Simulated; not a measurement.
## Cost against accuracy in the optics of YbB12

Aim: to see which settings the spectrum of YbB12 depends on, and what each costs.

Program: an electronic-structure code. Level of theory: DFT, PBEsol+U, plane-wave PAW, default files, scalar-relativistic, independent-particle optical response without local fields. Results are calculated unless marked as measured.

Most raw output is cut from this account.

## (1) The starting structure

It takes space group Fm-3m (No. 225, cubic). The conventional cell has a = 7.463 Å, b = 7.463 Å, c = 7.463 Å, α = 90.00°, β = 90.00°, γ = 90.00°. Nearest to Yb lie 24 B at 2.77 Å. Nearest to B lie 7 B at 1.70 to 2.53 Å and 2 Yb at 2.77 Å. Farther neighbours are not listed.

## (2) Spectrum

The spectrum is a sum over vertical transitions between filled and empty bands at the fixed density, so many empty bands are needed.

Contents of input.yaml:

```yaml
crystal:
  lattice:
    - [0.0, 3.73145, 3.73145]
    - [3.73145, 0.0, 3.73145]
    - [3.73145, 3.73145, 0.0]
  atoms:
    - { symbol: Yb, position: [0.0, 0.0, 0.0] }
    - { symbol: B, position: [0.5, 0.16148, 0.5] }
    - { symbol: B, position: [0.16148, 0.5, 0.83852] }
    - { symbol: B, position: [0.5, 0.83852, 0.5] }
    - { symbol: B, position: [0.83852, 0.5, 0.16148] }
    - { symbol: B, position: [0.5, 0.16148, 0.83852] }
    - { symbol: B, position: [0.16148, 0.5, 0.5] }
    - { symbol: B, position: [0.5, 0.83852, 0.16148] }
    - { symbol: B, position: [0.83852, 0.5, 0.5] }
    - { symbol: B, position: [0.16148, 0.83852, 0.5] }
    - { symbol: B, position: [0.5, 0.5, 0.16148] }
    - { symbol: B, position: [0.83852, 0.16148, 0.5] }
    - { symbol: B, position: [0.5, 0.5, 0.83852] }
kpoints:
  mp_grid: { grid: [6, 6, 6] }
scf:
  occupations: { method: fermi_dirac, width: 0.05 }
hamiltonian:
  xc: pbesol
  pseudopotentials: { kind: paw }
  hubbard: [{ species: Yb, l: f, u_eff: 6 }]
output:
  optics:
    e_range: [0, 12]
    de: 0.05
    sigma: 0.1
    drude_damping: 0.05
    nscf_kmesh: { grid: [6, 6, 6] }
    bands: { spectra_wanted_up_to: 12 }
```

Launch:

```sh
> dft run input.yaml --threads 8 --pin off --max-ram 16384MiB --backend cpu --events-out ev --progress --plain --runs-dir out
```

Wall time 46 s (8 threads of Arm Neoverse V1, shared host); peak memory 1.6 GiB; 5.1 min of CPU time.

Read-outs, printed or worked out from the files:

| Item | Value |
| --- | --- |
| main peak of the optical conductivity above 1 eV, first axis | 9.486 eV |
| Drude plasma energy, first axis | 2.675 eV |
| bands summed | 65 |
| spectra valid up to | 17.43 eV |
| program's estimate of the k-sum error in Im epsilon | 0.12 % |
| electrons in the f-sum | 39.52 |

The Im ε, any direction has structure finer than the step of the table below, so its rows give means over 0.25 eV, whole bins alone (the curve runs from 0.3 to 12 eV). Peaks (eV: height): 0.500: 38.0, 8.250: 10.1.

The Im ε, any direction by photon energy; means over each step:

```csv
photon energy (eV),"Im ε, any direction"
0.50,35.8
0.75,27.4
1.00,19.6
1.25,14.4
1.50,13.0
1.75,11.5
2.00,10.3
2.25,9.61
2.50,9.22
2.75,9.05
3.00,10.1
3.25,11.7
3.50,12.3
3.75,12.0
4.00,11.3
4.25,8.69
4.50,8.30
4.75,7.71
5.00,5.71
5.25,7.44
5.50,7.60
5.75,7.25
6.00,5.91
6.25,6.14
6.50,7.25
6.75,7.22
7.00,8.05
7.25,7.52
7.50,7.46
7.75,6.72
8.00,7.19
8.25,9.59
8.50,8.33
8.75,7.38
9.00,7.57
9.25,8.43
9.50,8.83
9.75,8.03
10.00,7.03
10.25,5.99
10.50,5.23
10.75,4.65
11.00,4.26
11.25,3.83
11.50,3.37
11.75,2.89
```

## (3) Functional r2SCAN

r2SCAN is a meta-GGA; through the kinetic-energy density it tends to open gaps somewhat over a GGA.

This step: DFT, r2SCAN+U, plane-wave PAW, default files, scalar-relativistic, independent-particle optical response without local fields.

Changes to input.yaml since step 2:

```diff
@@ -24,3 +24,3 @@
 hamiltonian:
-  xc: pbesol
+  xc: r2scan
   pseudopotentials: { kind: paw }
```

It took 45 s on 8 threads; peak memory 1.9 GiB.

Numbers from this step:

- main peak of the optical conductivity above 1 eV, first axis: 8.793 eV
- Drude plasma energy, first axis: 2.205 eV
- spectra valid up to: 18.48 eV
- program's estimate of the k-sum error in Im epsilon: 0.18 %
- electrons in the f-sum: 41.69

The Im ε has structure finer than the step of the table below, so its rows give means over 0.25 eV, whole bins alone (the curve runs from 0.3 to 12 eV). Peaks (eV: height): base run 0.500: 38.0, 8.250: 10.1; functional r2SCAN 0.500: 38.7, 4.200: 12.7, 8.800: 9.32.

The runs together. The Im ε by photon energy; means over each step:

```csv
photon energy (eV),base run,functional r2SCAN
0.50,35.8,36.5
0.75,27.4,26.8
1.00,19.6,17.7
1.25,14.4,13.5
1.50,13.0,12.8
1.75,11.5,11.4
2.00,10.3,10.00
2.25,9.61,9.11
2.50,9.22,8.58
2.75,9.05,8.33
3.00,10.1,8.19
3.25,11.7,9.13
3.50,12.3,11.5
3.75,12.0,11.8
4.00,11.3,12.0
4.25,8.69,12.0
4.50,8.30,8.59
4.75,7.71,7.99
5.00,5.71,7.55
5.25,7.44,5.52
5.50,7.60,6.82
5.75,7.25,7.43
6.00,5.91,7.12
6.25,6.14,6.11
6.50,7.25,5.36
6.75,7.22,6.71
7.00,8.05,6.67
7.25,7.52,6.63
7.50,7.46,8.00
7.75,6.72,7.37
8.00,7.19,6.86
8.25,9.59,6.06
8.50,8.33,6.60
8.75,7.38,8.86
9.00,7.57,7.89
9.25,8.43,6.93
9.50,8.83,6.83
9.75,8.03,7.48
10.00,7.03,7.83
10.25,5.99,7.65
10.50,5.23,7.59
10.75,4.65,6.49
11.00,4.26,5.54
11.25,3.83,4.82
11.50,3.37,4.37
11.75,2.89,3.94
```

The conductivity's main peak above 1 eV goes from 9.49 to 8.79 eV and the Drude plasma energy along the first axis goes from 2.68 to 2.20 eV, at about the same cost.

## (4) Functional LDA

The cell stays as it is, so only the potential changes with the functional.

This step: DFT, LDA+U, plane-wave PAW, default files, scalar-relativistic, independent-particle optical response without local fields.

Changes to input.yaml since step 3:

```diff
@@ -24,3 +24,3 @@
 hamiltonian:
-  xc: r2scan
+  xc: lda
   pseudopotentials: { kind: paw }
```

The job ended after 49 s (8 threads; peak memory 1.6 GiB; 5.2 min of CPU time).

Read-outs, printed or worked out from the files:

```
main peak of the optical conductivity above 1 eV, first axis : 9.432 eV
Drude plasma energy, first axis                              : 2.650 eV
spectra valid up to                                          : 17.38 eV
program's estimate of the k-sum error in Im epsilon          : 0.12 %
electrons in the f-sum                                       : 39.34
```

The Im ε has structure finer than the step of the table below, so its rows give means over 0.5 eV, whole bins alone (the curve runs from 0.3 to 12 eV). Peaks (eV: height): base run 0.50: 38.0, 8.25: 10.1; functional LDA 0.55: 37.1, 8.30: 10.1.

The runs together. The Im ε by photon energy; means over each step:

| photon energy (eV) | base run | functional LDA |
| --- | --- | --- |
| 1.0 | 19.7 | 19.8 |
| 1.5 | 12.9 | 12.9 |
| 2.0 | 10.4 | 10.3 |
| 2.5 | 9.24 | 9.23 |
| 3.0 | 10.2 | 10.3 |
| 3.5 | 12.1 | 12.0 |
| 4.0 | 10.9 | 10.6 |
| 4.5 | 8.26 | 7.93 |
| 5.0 | 6.34 | 6.14 |
| 5.5 | 7.76 | 7.53 |
| 6.0 | 6.12 | 5.98 |
| 6.5 | 7.06 | 6.83 |
| 7.0 | 7.77 | 7.68 |
| 7.5 | 7.31 | 7.09 |
| 8.0 | 7.57 | 7.09 |
| 8.5 | 8.50 | 8.75 |
| 9.0 | 7.63 | 7.64 |
| 9.5 | 8.64 | 8.70 |
| 10.0 | 7.00 | 7.03 |
| 10.5 | 5.26 | 5.22 |
| 11.0 | 4.26 | 4.29 |
| 11.5 | 3.36 | 3.30 |

The conductivity's main peak above 1 eV goes from 9.49 to 9.43 eV and the Drude plasma energy along the first axis goes from 2.68 to 2.65 eV, at about the same cost.

## (5) No Hubbard U

The on-site term changes where the localised states lie.

This step: DFT, PBEsol, plane-wave PAW, default files, scalar-relativistic, independent-particle optical response without local fields.

Changes to input.yaml since step 4:

```diff
@@ -24,5 +24,4 @@
 hamiltonian:
-  xc: lda
+  xc: pbesol
   pseudopotentials: { kind: paw }
-  hubbard: [{ species: Yb, l: f, u_eff: 6 }]
 output:
```

Elapsed: 19 s, on 8 threads; peak memory 1.5 GiB; 2.2 min of CPU time.

Numbers from this step:

```
main peak of the optical conductivity above 1 eV, first axis : 9.415 eV
Drude plasma energy, first axis                              : 2.327 eV
spectra valid up to                                          : 17.19 eV
program's estimate of the k-sum error in Im epsilon          : 0.15 %
electrons in the f-sum                                       : 39.62
```

The Im ε has structure finer than the step of the table below, so its rows give means over 0.25 eV, whole bins alone (the curve runs from 0.3 to 12 eV). Peaks (eV: height): base run 0.500: 38.0, 8.250: 10.1; no Hubbard U 0.650: 44.4.

The runs together. Im ε against photon energy; means over each step:

| photon energy (eV) | base run | no Hubbard U |
| --- | --- | --- |
| 0.50 | 35.8 | 42.7 |
| 0.75 | 27.4 | 38.9 |
| 1.00 | 19.6 | 21.2 |
| 1.25 | 14.4 | 14.3 |
| 1.50 | 13.0 | 12.9 |
| 1.75 | 11.5 | 11.5 |
| 2.00 | 10.3 | 10.3 |
| 2.25 | 9.61 | 9.39 |
| 2.50 | 9.22 | 8.68 |
| 2.75 | 9.05 | 9.43 |
| 3.00 | 10.1 | 10.9 |
| 3.25 | 11.7 | 11.2 |
| 3.50 | 12.3 | 11.4 |
| 3.75 | 12.0 | 11.8 |
| 4.00 | 11.3 | 12.7 |
| 4.25 | 8.69 | 10.0 |
| 4.50 | 8.30 | 6.98 |
| 4.75 | 7.71 | 5.93 |
| 5.00 | 5.71 | 6.90 |
| 5.25 | 7.44 | 8.14 |
| 5.50 | 7.60 | 7.59 |
| 5.75 | 7.25 | 6.61 |
| 6.00 | 5.91 | 7.26 |
| 6.25 | 6.14 | 7.54 |
| 6.50 | 7.25 | 7.13 |
| 6.75 | 7.22 | 7.60 |
| 7.00 | 8.05 | 8.42 |
| 7.25 | 7.52 | 8.04 |
| 7.50 | 7.46 | 7.34 |
| 7.75 | 6.72 | 6.75 |
| 8.00 | 7.19 | 7.77 |
| 8.25 | 9.59 | 9.91 |
| 8.50 | 8.33 | 8.48 |
| 8.75 | 7.38 | 8.14 |
| 9.00 | 7.57 | 8.78 |
| 9.25 | 8.43 | 9.11 |
| 9.50 | 8.83 | 8.68 |
| 9.75 | 8.03 | 6.88 |
| 10.00 | 7.03 | 6.47 |
| 10.25 | 5.99 | 5.70 |
| 10.50 | 5.23 | 5.01 |
| 10.75 | 4.65 | 4.41 |
| 11.00 | 4.26 | 3.67 |
| 11.25 | 3.83 | 3.26 |
| 11.50 | 3.37 | 3.11 |
| 11.75 | 2.89 | 2.94 |

The conductivity's main peak above 1 eV goes from 9.49 to 9.42 eV and the Drude plasma energy along the first axis goes from 2.68 to 2.33 eV, in 40 % of the base run's time.

## (6) Norm-conserving files

Norm-conserving potentials need a higher cutoff and treat the core region otherwise than PAW, so they check the potentials.

This step: DFT, PBEsol+U, plane waves, norm-conserving files, scalar-relativistic, independent-particle optical response without local fields.

Changes to input.yaml since step 5:

```diff
@@ -25,3 +25,4 @@
   xc: pbesol
-  pseudopotentials: { kind: paw }
+  pseudopotentials: { kind: nc }
+  hubbard: [{ species: Yb, l: f, u_eff: 6 }]
 output:
```

It took 0.04 s on 8 threads; peak memory 0.065 GiB.

The run ended with an error.

The program's message: “Error: no pseudopotential record for Yb at <dir> Nothing was run.”

## (7) Cost and result

Missteps, static runs and runs along another axis are left out of this table.

Times are for 8 threads of Arm Neoverse V1, shared host. The series side by side:

| no. | run | Drude plasma energy, first axis (eV) | main peak of the optical conductivity above 1 eV, first axis (eV) | time | memory (GiB) |
| --- | --- | --- | --- | --- | --- |
| 1 | spectrum | 2.675 | 9.486 | 46 s | 1.6 |
| 2 | functional r2SCAN | 2.205 | 8.793 | 45 s | 1.9 |
| 3 | functional LDA | 2.650 | 9.432 | 49 s | 1.6 |
| 4 | no Hubbard U | 2.327 | 9.415 | 19 s | 1.5 |

## (8) Results

```json
{
 "main peak of the optical conductivity above 1 eV, first axis": "9.49 eV",
 "Drude plasma energy, first axis": "2.68 eV"
}
```

In words: The Drude plasma energy along the first axis moves most in “functional r2SCAN” (-18 %) and “no Hubbard U” (-13 %). It changes by under 1 % in “functional LDA”. Along x the bare Drude plasma energy is 2.7 eV; Re ε first rises through zero at 0.42 eV, far lower, because interband transitions screen the carriers. Im ε is 34 there, so the loss peak at that energy is weak. Across the runs of step 7 the Drude plasma energy, first axis runs from 2.20 eV (functional r2SCAN) to 2.68 eV (spectrum), while the wall time spans a factor of 2.6. In the base run ε includes the program's bounded estimate of what the bands above those summed add. The carriers' damping of 0.05 eV is typed, not computed; at 0.8 eV the carriers give 3 % of Im ε along the first axis; the rest comes from the sum over bands, which at low energy also holds close bands and the noise of the mesh. Spin-orbit coupling is left out although heavy atoms are present. The Fermi-Dirac width of 0.05 eV acts as an electron temperature of 580 K in the carriers' term. Besides steps told in other documents, this task had 1 step that the program refused or didn't finish; those not told in a step above aren't shown.

[Logs are printed without paths, hosts, clocks, repeated set-up lines and the standing remarks that a program may print on its own settings, such as how far it seeks lower states.]

[Hosts, paths, dates, database ids (printed as entryN), source tags and the programs' standing remarks are cut or masked in the printed files.]
